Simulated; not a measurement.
# MoSeO (model structure): what the settings do to the optical spectrum, part 2 of 2

Settings are changed, step by step, from a base run on MoSeO (model structure). The structure is a model built here, which may or may not match a known phase.

DFT, PBE, plane-wave PAW, default files, scalar-relativistic, independent-particle optical response without local fields.

So far. Step 4 (Line width, 0.2 eV): The static polarisability hardly moves (7.283 to 7.294 Å), the least direct gap stays at 1.95 eV, the onset stays at 1.95 eV and the strongest peak goes from 4.17 to 4.11 eV, at about the same cost. Step 5 (Spin-orbit coupling): The static polarisability hardly moves (7.283 to 7.294 Å), the least direct gap goes from 1.95 to 1.86 eV, the onset goes from 1.95 to 1.86 eV and the strongest peak goes from 4.17 to 4.19 eV, at 5.1 times the base run's time.

## 7. Biaxial strain, x +6.0 %, y +6.0 % (continued)

The absorbance of the free sheet has structure finer than the step of the table below, so its rows give means over 0.25 eV, whole bins alone (the curve runs from 0 to 10 eV). Peaks (eV: height): base run 2.100: 17.4, 2.950: 22.7, 4.150: 31.2, 7.300: 12.7, 9.850: 11.5; biaxial strain, x +6.0 %, y +6.0 % 2.350: 21.3, 3.750: 27.4, 5.450: 13.0, 6.050: 13.4, 9.050: 9.93.

The runs together. Absorbance of the free sheet against photon energy; means over each step:

| photon energy (eV) | base run (%) | biaxial strain, x +6.0 %, y +6.0 % (%) |
| --- | --- | --- |
| 1.00 | 0 | 0 |
| 1.25 | 0 | 0.0993 |
| 1.50 | 0 | 6.30 |
| 1.75 | 0.417 | 12.5 |
| 2.00 | 12.1 | 14.4 |
| 2.25 | 14.3 | 17.9 |
| 2.50 | 10.5 | 8.96 |
| 2.75 | 10.6 | 4.31 |
| 3.00 | 17.8 | 7.29 |
| 3.25 | 7.15 | 13.5 |
| 3.50 | 11.3 | 16.8 |
| 3.75 | 19.0 | 24.2 |
| 4.00 | 26.5 | 12.8 |
| 4.25 | 24.9 | 12.1 |
| 4.50 | 14.1 | 11.9 |
| 4.75 | 13.9 | 12.1 |
| 5.00 | 12.4 | 9.43 |
| 5.25 | 9.46 | 11.6 |
| 5.50 | 9.77 | 11.7 |
| 5.75 | 11.2 | 7.62 |
| 6.00 | 8.82 | 12.0 |
| 6.25 | 11.6 | 12.4 |
| 6.50 | 11.5 | 10.1 |
| 6.75 | 10.1 | 9.88 |
| 7.00 | 10.6 | 5.74 |
| 7.25 | 12.1 | 5.50 |
| 7.50 | 11.0 | 5.96 |
| 7.75 | 10.3 | 3.70 |
| 8.00 | 7.99 | 3.77 |
| 8.25 | 6.29 | 4.41 |
| 8.50 | 6.07 | 6.32 |
| 8.75 | 7.01 | 8.21 |
| 9.00 | 8.41 | 9.36 |
| 9.25 | 10.2 | 7.47 |
| 9.50 | 9.50 | 7.14 |
| 9.75 | 10.9 | 8.62 |

The static polarisability goes from 7.28 to 8.47 Å, the least direct gap goes from 1.95 to 1.48 eV, the onset goes from 1.95 to 1.48 eV and the strongest peak goes from 4.17 to 3.75 eV, at about the same cost.

## 8. Sum at the mesh points, 17×17×1

Without k·p interpolation the sum runs over the mesh points alone, as most programs do it; it is cheaper and noisier.

File input.yaml:

```yaml
crystal:
  lattice:
    - [3.0671563042, -3.0e-09, 0.0]
    - [-1.5335781495, 2.6562352783, 0.0]
    - [0.0, 0.0, 29.6191357608]
  atoms:
    - { symbol: Mo, position: [0.0, 0.0, 0.3325192492] }
    - { symbol: Se, position: [0.6666666667, 0.3333333333, 0.2727565541] }
    - { symbol: O, position: [0.6666666667, 0.3333333333, 0.3700265081] }
  periodic: [true, true, false]
kpoints:
  mp_grid: { grid: [10, 10, 1] }
scf:
  occupations: { method: fixed }
hamiltonian:
  xc: pbe
  pseudopotentials: { kind: paw }
output:
  optics:
    e_range: [0, 10]
    de: 0.05
    sigma: 0.1
    nscf_kmesh: { grid: [17, 17, 1] }
    kdotp_interpolation: "off"
    bands: { spectra_wanted_up_to: 10 }
```

On the command line:

```bash
dft run input.yaml --threads 4 --pin off --max-ram 8192MiB --backend cpu --events-out ev --progress --plain --runs-dir out
```

Numbers of over 12 decimals in the logs are rounded to 6 here.

Log:

```text
[...]
Crystal: 3 atoms, lattice volume = 241.310 Å³
Basis set: ecut = 420 eV, 4683 PW (Γ)
Bands: 22, of which v1, the nominal top of the filled ones, is band 18 counted from 1 (17 counted from 0)
[...]
k-points: 14 of 100 (time reversal used)
[...]
SCF 1 converged in 14 iterations: F = -10993.417304 eV  dr2 = 7.81e-13
[...]
SCF converged after 14 iterations
Free energy (F): -10993.417304 eV
[...]
Fermi energy:    -5.271668 eV
[...]
(head of the table of spectra)
# eps_inf(xx yy zz) = 4.089660 4.089660 2.402791
# eps_inf_bands = all
# eps_inf_summed_bands(xx yy zz) = 4.047024 4.047024 2.351688
# eps_inf_completed(xx yy zz) = 4.089660 4.089660 2.402791
# k_sum = mesh_points (output.optics.kdotp_interpolation: off)
# eps_inf_relative_error = 0.0059
# f_sum_n_eff(xx yy zz) = 16.806866 16.806866 16.218606 of n_electrons = 36.000000
# f_sum_n_eff_momentum_only(xx yy zz) = 15.327229 15.327229 14.734380
# n_bands = 41
# n_bands_set_by = photon_energy
# valid_up_to_ev = 14.974358
# evaluated_top_ev = 78.900000
# all_electron_strengths = true
# band_completion = completed
# lanczos_steps = 10
# wanted_up_to_ev = 10.000000
```

Run time: 18 s. Hardware: 4 threads of Intel Xeon Platinum 8259CL at 2.50GHz (Skylake/Cascade Lake), shared host; peak memory 0.84 GiB; 67 s of CPU time.

This step gave:

| Item | Value |
| --- | --- |
| static polarisability along x | 7.282 Å |
| least direct gap on the mesh | 1.968 eV |
| bands summed | 41 |
| spectra valid up to | 14.97 eV |
| electrons in the f-sum | 16.81 |

The sum runs over mesh points 0.14 Å⁻¹ apart with no interpolation, so peaks are partly noise of the mesh and static values carry its error.

The absorbance of the free sheet has structure finer than the step of the table below, so its rows give means over 0.25 eV, whole bins alone (the curve runs from 0 to 10 eV). Peaks (eV: height): base run 2.100: 17.4, 2.950: 22.7, 4.150: 31.2, 7.300: 12.7, 9.850: 11.5; sum at the mesh points, 17×17×1 2.050: 17.4, 2.950: 22.5, 4.000: 29.4, 6.250: 13.0, 7.250: 13.0, 9.550: 13.1.

The runs together. Table of absorbance of the free sheet by photon energy; means over each step:

| photon energy (eV) | base run (%) | sum at the mesh points, 17×17×1 (%) |
| --- | --- | --- |
| 1.50 | 0 | 0 |
| 1.75 | 0.417 | 0.421 |
| 2.00 | 12.1 | 12.1 |
| 2.25 | 14.3 | 14.3 |
| 2.50 | 10.5 | 10.4 |
| 2.75 | 10.6 | 10.7 |
| 3.00 | 17.8 | 17.8 |
| 3.25 | 7.15 | 7.24 |
| 3.50 | 11.3 | 11.4 |
| 3.75 | 19.0 | 18.0 |
| 4.00 | 26.5 | 28.0 |
| 4.25 | 24.9 | 23.4 |
| 4.50 | 14.1 | 15.5 |
| 4.75 | 13.9 | 13.7 |
| 5.00 | 12.4 | 12.2 |
| 5.25 | 9.46 | 8.85 |
| 5.50 | 9.77 | 11.2 |
| 5.75 | 11.2 | 10.1 |
| 6.00 | 8.82 | 9.17 |
| 6.25 | 11.6 | 11.9 |
| 6.50 | 11.5 | 11.1 |
| 6.75 | 10.1 | 10.7 |
| 7.00 | 10.6 | 10.2 |
| 7.25 | 12.1 | 12.5 |
| 7.50 | 11.0 | 10.9 |
| 7.75 | 10.3 | 10.4 |
| 8.00 | 7.99 | 7.85 |
| 8.25 | 6.29 | 6.24 |
| 8.50 | 6.07 | 6.53 |
| 8.75 | 7.01 | 6.71 |
| 9.00 | 8.41 | 8.92 |
| 9.25 | 10.2 | 8.31 |
| 9.50 | 9.50 | 10.8 |
| 9.75 | 10.9 | 11.7 |

The static polarisability stays at 7.28 Å and the least direct gap goes from 1.95 to 1.97 eV, in 54 % of the base run's time.

## 9. Runs side by side

Missteps, static runs and runs along another axis are left out of this table.

Times are for 4 threads of Intel Xeon Platinum 8259CL at 2.50GHz (Skylake/Cascade Lake), shared host. Results by setting:

| no. | run | static polarisability along x (Å) | least direct gap on the mesh (eV) | time | memory (GiB) |
| --- | --- | --- | --- | --- | --- |
| 1 | spectrum | 7.283 | 1.950 | 34 s | 1.2 |
| 2 | line width, 0.2 eV | 7.294 | 1.950 | 28 s | 1.2 |
| 3 | spin-orbit coupling | 7.294 | 1.858 | 2.9 min | 2.4 |
| 4 | biaxial strain, x +6.0 %, y +6.0 % | 8.468 | 1.481 | 32 s | 1.3 |
| 5 | sum at the mesh points, 17×17×1 (k not converged) | 7.282 | 1.968 | 18 s | 0.84 |

## 10. Results

```
static polarisability along x                         : 7.28 Å
onset (0.5 % absorbance, or the direct gap if higher) : 1.95 eV
strongest absorbance peak                             : 4.17 eV
peak absorbance                                       : 31.4 %
```

In words: The static polarisability, missteps apart, moves most in “biaxial strain, x +6.0 %, y +6.0 %” (+16 %). It changes by under 1 % in “spin-orbit coupling”, “line width, 0.2 eV” and “sum at the mesh points, 17×17×1”. Lines 0.1 eV wide carry a tail of absorption under the direct gap, past the threshold already at 1.82 eV. Across the runs of step 9 the static polarisability along x runs from 7.28 Å (sum at the mesh points, 17×17×1 (k not converged)) to 8.47 Å (biaxial strain, x +6.0 %, y +6.0 %), while the wall time spans a factor of 9.5. Excitons and phonon-assisted transitions are missing, and so are local fields; PBE gaps are as a rule too small, which pulls the onset down and the polarisability up. In the base run ε includes the program's bounded estimate of what the bands above those summed add. In the base run the cell is 29.6 Å high, and the in-plane polarisability is (ε − 1) times that height over 4π; a run in another cell uses its own height.

[Logs are printed without paths, hosts, clocks, repeated set-up lines and the standing remarks that a program may print on its own settings, such as how far it seeks lower states.]

[Hosts, paths, dates, database ids (printed as entryN), source tags and the programs' standing remarks are cut or masked in the printed files.]
